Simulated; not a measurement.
# Cl_O in SiO2 (P3_221), charge 0, part 2 of 3

Aim: the structure, spin and electronic states of Cl_O in SiO2 (P3_221) with charge 0. The model is a cell of 72 host atoms with 1 O taken out and 1 Cl put in.

Plane-wave PAW DFT, PBEsol and r2SCAN; relaxation and single points of a defect supercell.

So far. Step 2 (Geometry, PBEsol): Among the bonds that opened: Si11–Cl5 1.62 to 2.60 Å.

**3. Levels and charges at this geometry**

Level of this step: plane-wave PAW DFT, PBEsol; single point of a neutral defect supercell on the structure relaxed with PBEsol; PAW set soft_1.

The relaxed structure is kept and the sampling changed to a 2×2×2 shifted mesh. This run also reports how far each state near the gap is spread, and the spin density at the nuclei.

The sampling is now a 2×2×2 shifted mesh.

q0_M1.point/input.yaml

```yaml
crystal:
  checkpoint: "../q0_M1.relax.run"
  host: checkpoint
basis:
  ecutwfc: 420
  xc_grid: 2
hamiltonian:
  xc: pbesol
  pseudopotentials: { kind: paw, paw: { folder: soft_1 }, xc_functional: pbe }
kpoints:
  mp_grid: { grid: [2, 2, 2], shift: [0.5, 0.5, 0.5] }
magnetization:
  spin_polarized: true
  initial_magnetization: 1
  spin_locking: { lock_magnetization: hard }
scf:
  occupations: { method: fermi_dirac, width: 0.01 }
  max_iter: 80
output:
  forces: true
  eigenvalues: true
  charged_corrections:
    epsilon: [2.49, 2.49, 2.52]
    static_epsilon: [4.63, 4.63, 4.85]
    defect_position: [0.293754, 0.427321, 0.440657]
  eigenstates: { localisation: true }
  populations: true
  efg: {}
  band_densities: [{ bands: [v1, v1] }, { bands: [c1, c1] }]
  write_density: true
  write_potential: true
  volumetric_format: npy
checkpoint:
  read: "../q0_M1.relax.run"
  write: "../q0_M1.point.run"
  compress: false
  write_wavefunctions: false
  write_every: 100000
```

Launch:

```console
$ dft run input.yaml --threads 4 --pin off --max-ram 7536MiB --backend cpu --events-out ev --progress --plain --runs-dir out
```

Numbers of over 12 decimals in the logs are rounded to 6 here.

Log:

```text
[...]
crystal.checkpoint: the structure is that of <dir>, a `relax` run, at its step 18: its result, under pbesol at a charge of 0 e; 72 atoms read, 0 with a starting moment; crystal.structure_sha256 for this input is
[...]
Crystal: 72 atoms, lattice volume = 923.038 Å³
Basis set: ecut = 420 eV, 18049 PW (Γ), exchange–correlation on 144×144×150 points (8 copies of the dense FFT grid, shifted against one another)
Bands: 265, of which v1, the nominal top of the filled ones, is band 193 counted from 1 (192 counted from 0)
Symmetry: 1 space group operations
[...]
k-points: 4 of 8 (time reversal used)
[...]
Stability of the state it starts from, as read at its close in the collinear treatment: not read negative (Ritz values of 1 − χ₀K, real part plus size of imaginary part, from 1.1 to 1.3, by its mixing steps under no symmetry); [...]
Starting moments: Σ|m| = 1 μB on 72 of 72 sites; this step starts from the density that it was given
[...]
iter 1 solved again at ethr=1.64e-7 eV; its pass at ethr=3.10e-3 eV (dr2=6.31e-4 eV) is discarded
[...]
SCF iter   5: F=-42415.454808 eV  HF=-42415.454808 eV  |F-HF|=7.41e-9  |Δ(HF+E_count)|=   4.50e-8  Δρ=9.40e-7 (↑9.40e-7 ↓8.52e-7)  dr2=2.32e-8  dr2_m=3.31e-10  M=1.000 μB ∫|m|=1.039 μB  ethr=2.60e-11  ⟨swp⟩=13.9  Hψ=16334  notcnv=0
SCF 1 converged in 5 iterations: F = -42415.454808 eV  dr2 = 2.32e-8
[...]
SCF converged after 5 iterations
Magnetization: 1.0000 μB (193.0000 up, 192.0000 down)
Absolute magnetization: 1.0403 μB (∫|ρ↑−ρ↓|, with the PAW one-centre terms)
[...]
Per-site moments (μB) at R_I (Å): [(5.5477795544956454e-5, 0.666454), (2.808269100885043e-5, 0.668447), (0.00334333, 0.666622), [... 69 left out ...]
Free energy (F): -42415.454808 eV
[...]
Internal energy: -42415.454808 eV  (E = F + TS)
E sigma→0 (E₀):  -42415.454808 eV
Fermi energy:    6.750919 (↑ 7.318194, ↓ 4.960855) eV
[...]
--- Forces (eV/Å), atoms counted from 1 ---
  atom   1  Si    -0.00529690    -0.00064828    -0.00021286
  atom   2  Si     0.00227066    -0.00458581    -0.00668879
  [... 1 atom left out ...]
  atom   4  O     -0.00262429     0.00430279     0.00908010
  atom   5  Cl     0.01792615    -0.00519889     0.01388744
  [... 1 atom left out ...]
  atom   7  O     -0.00841279     0.00910266     0.00422482
  [... 3 atoms left out ...]
  atom  11  Si     0.01376287    -0.02660578     0.01161297
  [... 3 atoms left out ...]
  atom  15  O      0.01358359     0.00378548    -0.02044451
  [... 1 atom left out ...]
  atom  17  O     -0.01131017     0.01475997    -0.01415482
  [... 3 atoms left out ...]
  atom  21  Si    -0.01340898    -0.00434252    -0.01834680
  [... 3 atoms left out ...]
  atom  25  O     -0.00195327     0.00169990     0.01083530
  [... 1 atom left out ...]
  atom  27  O     -0.00506803    -0.00213990    -0.00078565
  [... 8 atoms left out ...]
  atom  36  O      0.01049681    -0.00337500    -0.00655281
  [... 36 atoms left out ...]
  max |Σ_I F_I| component: 2.94e-5 eV/Å
--- PAW observables at the nuclei: V_zz in 10²¹ V/m², potentials from the cell's mean, atoms counted from 1 ---
  [... 6 lines on atoms farther from the defect left out ...]
  atom   4  O  V_zz =    +9.480297   η = 0.1046   by run symmetry: allowed
            electrostatic potential = -618.488258 V   contact ρ = 2144.145847 e/Å³   contact ρ_s (e/Å³): all electrons +0.045441, valence +0.047353
  atom   5  Cl V_zz =   +15.986823   η = 0.5199   by run symmetry: allowed
[...]
atom   7  O  V_zz =    +9.214282   η = 0.1317   by run symmetry: allowed
[...]
atom  11  Si V_zz =    -2.624890   η = 0.5915   by run symmetry: allowed
[...]
atom  15  O  V_zz =    +7.300498   η = 0.5969   by run symmetry: allowed
[...]
atom  17  O  V_zz =    +9.277514   η = 0.1476   by run symmetry: allowed
[...]
atom  21  Si V_zz =    +3.278240   η = 0.2502   by run symmetry: allowed
[...]
atom  25  O  V_zz =    +9.335380   η = 0.1428   by run symmetry: allowed
[...]
atom  27  O  V_zz =    +8.563155   η = 0.4436   by run symmetry: allowed
[...]
atom  36  O  V_zz =    +9.134331   η = 0.2473   by run symmetry: allowed
[...]
--- Band table (eV; the first three rows and the last of 8) ---
[...]
[... further k-points left out ...]
--- Löwdin populations: 72 sites ---
  site symbol       q [e]    m [muB]
     0     Si      2.2943     0.0007
     1     Si      2.2972     0.0003
  [... 1 atom left out ...]
     3      O      6.7235     0.0012
     4     Cl      7.0803     0.0950
  [... 1 atom left out ...]
     6      O      6.7293     0.0312
  [... 3 atoms left out ...]
    10     Si      2.7811     0.6515
  [... 3 atoms left out ...]
    14      O      6.7183     0.0935
  [... 1 atom left out ...]
    16      O      6.7416     0.0173
  [... 3 atoms left out ...]
    20     Si      2.4401    -0.0008
  [... 3 atoms left out ...]
    24      O      6.7287    -0.0002
  [... 1 atom left out ...]
    26      O      6.7377     0.0012
  [... 8 atoms left out ...]
    35      O      6.7408     0.0015
  [... 36 atoms left out ...]
  spilling = 0.013839 (of n_electrons = 385.000000)
--- Band densities, each state counted as filled ---
  window                                       electrons  max residual (eV)  cut levels
  bands: [v1, v1]                    1.000000 + 1.000000             2.5e-4           0
  bands: [c1, c1]                    1.000000 + 1.000000             2.2e-4           0
```

Run time: 3.1 min. Hardware: 4 threads of Arm Neoverse V1, shared host; peak memory 4.8 GiB; 11 min of CPU time.

The column dr2 measures how far the density is from self-consistency, as an energy; F and HF (Harris–Foulkes) agree once it is small.

Under PBEsol at a 2×2×2 shifted mesh the largest force component on this structure is 0.03 eV/Å.

States next to the filling edge at the first k-point, on the run's own zero (eigenstates.tsv). The participation number counts the atoms that a state is spread over, of 72; bands count from 0.

```
spin  band  energy (eV)  occupation  participation  largest share on  share
down   186        2.243        1.00           38.5               O43   0.05
down   187        2.280        1.00           39.4               O42   0.05
down   188        2.308        1.00           35.2               O61   0.05
down   189        2.333        1.00           32.6               Cl5   0.08
down   190        2.427        1.00           20.3               O17   0.12
down   191        2.458        1.00           18.6               O18   0.11
down   192        7.504        0.00            3.9              Si11   0.47
down   193        9.029        0.00           65.4               Cl5   0.02
down   194        9.440        0.00           29.3              Si21   0.11
down   195        9.693        0.00           57.2                O8   0.03
down   196        9.787        0.00           54.9               O60   0.04
  up   187        2.275        1.00           38.8               O42   0.05
  up   188        2.300        1.00           35.2               O71   0.05
  up   189        2.322        1.00           35.1               Cl5   0.06
  up   190        2.404        1.00           22.1               O17   0.12
  up   191        2.438        1.00           23.4               O18   0.10
  up   192        6.043        1.00            3.5              Si11   0.49
  up   193        8.985        0.00           66.0              Si21   0.02
  up   194        9.384        0.00           25.8              Si21   0.12
  up   195        9.675        0.00           57.6               O13   0.03
  up   196        9.752        0.00           55.8               O49   0.03
  up   197       10.079        0.00           36.1              Si21   0.08
```

Under PBEsol at the first k-point of a 2×2×2 shifted mesh, the highest filled state is spin up, spread over 3 of 72 atoms, and the lowest empty one, 1.46 eV above it, is spin down, spread over 4 of 72 atoms.

Valence electrons by atom (Löwdin), nearest atoms first, with the excess over far atoms of the same element, which can also hold differences between inequivalent host sites (the log counts sites from 0):

```
atom  distance from the centre (Å)  electrons  excess
 Cl5                          1.12      7.080       -
Si11                          1.79      2.781   0.483
Si21                          1.95      2.440   0.142
  O4                          2.60      6.723  -0.017
 O17                          2.64      6.742   0.001
 O25                          2.71      6.729  -0.012
  O7                          2.71      6.729  -0.011
 O15                          3.07      6.718  -0.022
```

The largest moments in the atoms' spheres: Si11 0.11, Cl5 0.08, O15 0.08, O7 0.03, O17 0.02, O53 0.00 μB.

Isotropic hyperfine couplings from the contact spin densities (Fermi contact term with core polarisation, no dipolar part), the largest:

```
atom  isotope  distance from the centre (Å)  contact spin density (e/Å³)  A (MHz)
Si11     29Si                          1.79                         9.69  -1276.1
  O7      17O                          2.71                         1.07    -96.5
 Cl5     35Cl                          1.12                         1.38     89.8
 O15      17O                          3.07                        0.642    -57.7
 O17      17O                          2.64                        0.488    -43.8
 Si3     29Si                          4.12                        0.323    -42.5
Si46     29Si                          4.21                        0.137    -18.1
 O53      17O                          3.44                        0.113    -10.1
Si10     29Si                          3.68                      -0.0466      6.1
 O23      17O                          4.94                       0.0463     -4.2
```

Spin density in the bc plane at fractional x = 0.294, through the centre, with atoms of Si and O within 0.45 Å of it.

Ten even steps from '_' (0.00 e/Å³) to '@' (0.17 e/Å³), each cell a mean:
```
________________________________________________________
________________________________________________________
________________________________________________________
________________________________________________________
________________________________________________________
________________________________________________________
________________________________________________________
________________________________________________________
________________________________________________________
__________________::::..________________________________
________________::****--..______________________________
________________--@@@@==..______________________________
______________..==%%**::________________________________
________________::--..__________________________________
________________________________________________________
________________________________________________________
________________________________________________________
________________________________________________________
________________________________________________________
________________________________________________________
________________________________________________________
________________________________________________________
________________________________________________________
________________________________________________________
```
Columns run along b (9.9 Å), rows up along c (10.9 Å). Atoms in or near the plane, at fractional coordinates: Si at (0.27, 0.00), Si at (0.25, 0.52), O at (0.44, 0.94), Si at (0.78, 0.99), O at (0.93, 0.44), O at (0.60, 0.19), Si at (0.77, 0.50), O at (0.94, 0.94).

Valence density in the bc plane at fractional x = 0.294, through the centre, with atoms of Si and O within 0.45 Å of it. It is the smooth field of the valence electrons, not physical close to the nuclei.

Ten steps, logarithmic in the rise over the least value, from '_' (0.0 e/Å³) to '@' (6.9 e/Å³), each cell a mean:
```
++--..::--====--::==**%%@@%%++::..::----==--::==**%%@@%%
**--::--++++++==--==**@@@@%%**--::--==++++==--==**%%@@@@
++----==++**++==::--==**##**++----==++**++==::--==**####
------========::....::--====------====++==::....::--====
======--::::....______..::--======----::::..______..::--
****++--::..__________..::==****++--::..__________..::==
**##++--..____________..::++####**--..____________..::==
==++==::......__________::--++++==::..______________..--
::::::......::::....____....::::::........::....______..
______..::--------::....____________..::------::..______
______..::--====----::....__________::--====----::::::..
::..__..::--==--------::....______..::------::--++++++==
==::..::------------------::::......::--------++##%%@@##
++--::--====----::------====----::--======----==##@@@@%%
==------====--::..::--====++====----======--::--++####**
----------::::..__..::--==++====--------::......::--====
==++==--::..________..::----==--------::..________..::--
******==::______________..::==++++++--::____________::==
**##**==::______________..::++##%%##++::..__________..--
==++==--..________________::++%%@@%%**--..__________..::
..::..........::....______..--**##**==::........______..
________..::------::....____..::----::..::::::::..______
..______..::--------::::::....__......::--------::::::..
--..__....------::--==++++==::..____..::----::--==++++==
```
Columns run along b (9.9 Å), rows up along c (10.9 Å). Atoms in or near the plane, at fractional coordinates: Si at (0.27, 0.00), Si at (0.25, 0.52), O at (0.44, 0.94), Si at (0.78, 0.99), O at (0.93, 0.44), O at (0.60, 0.19), Si at (0.77, 0.50), O at (0.94, 0.94).

Electrostatic potential energy in the bc plane at fractional x = 0.294, through the centre, with atoms of Si and O within 0.45 Å of it. With pseudopotentials it is smooth inside the atoms' cores, unlike the true potential.

Ten even steps from '0' (-32 eV) to '9' (10 eV), each cell a mean:
```
7999872010300189998721203101
5888876445400068888763244000
4357767888853333577678888533
0016889999987300268899999974
1026899999997410378999999985
4368999999998743689999999987
5479999999999843699999999998
8899999999999987899999999999
9999999999999999999999999999
9999987668899999999887788999
9999873114799999999741137899
9999862002799999998611205678
8999974225899999998720013003
7888988778888888898865463001
3357899999987766678888898434
0026899999988631158999999873
1147999999998610037999999975
5358999999998752368999999987
6468999999999973027999999999
9899999999999981016999999999
9999999999999996458999999999
9999998777899999999988788999
9999974112689999999852237899
9999861130477899998621204778
```
Columns run along b (9.9 Å; values clipped at the 3rd and 97th percentile), rows up along c (10.9 Å). Atoms in or near the plane, at fractional coordinates: Si at (0.27, 0.00), Si at (0.25, 0.52), O at (0.44, 0.94), Si at (0.78, 0.99), O at (0.93, 0.44), O at (0.60, 0.19), Si at (0.77, 0.50), O at (0.94, 0.94).

(Continued in part 3 of 3.)

[Logs are printed without paths, hosts, clocks, repeated set-up lines and the standing remarks that a program may print on its own settings, such as how far it seeks lower states.]

[Hosts, paths, dates, database ids (printed as entryN), source tags and the programs' standing remarks are cut or masked in the printed files.]

[A defect's name tells the site on which it was built; relaxed atoms can leave that site.]

[For some hosts the program warned that the k-mesh of the response run may be too coarse for force constants and the static dielectric constant; such warnings are not shown here.]
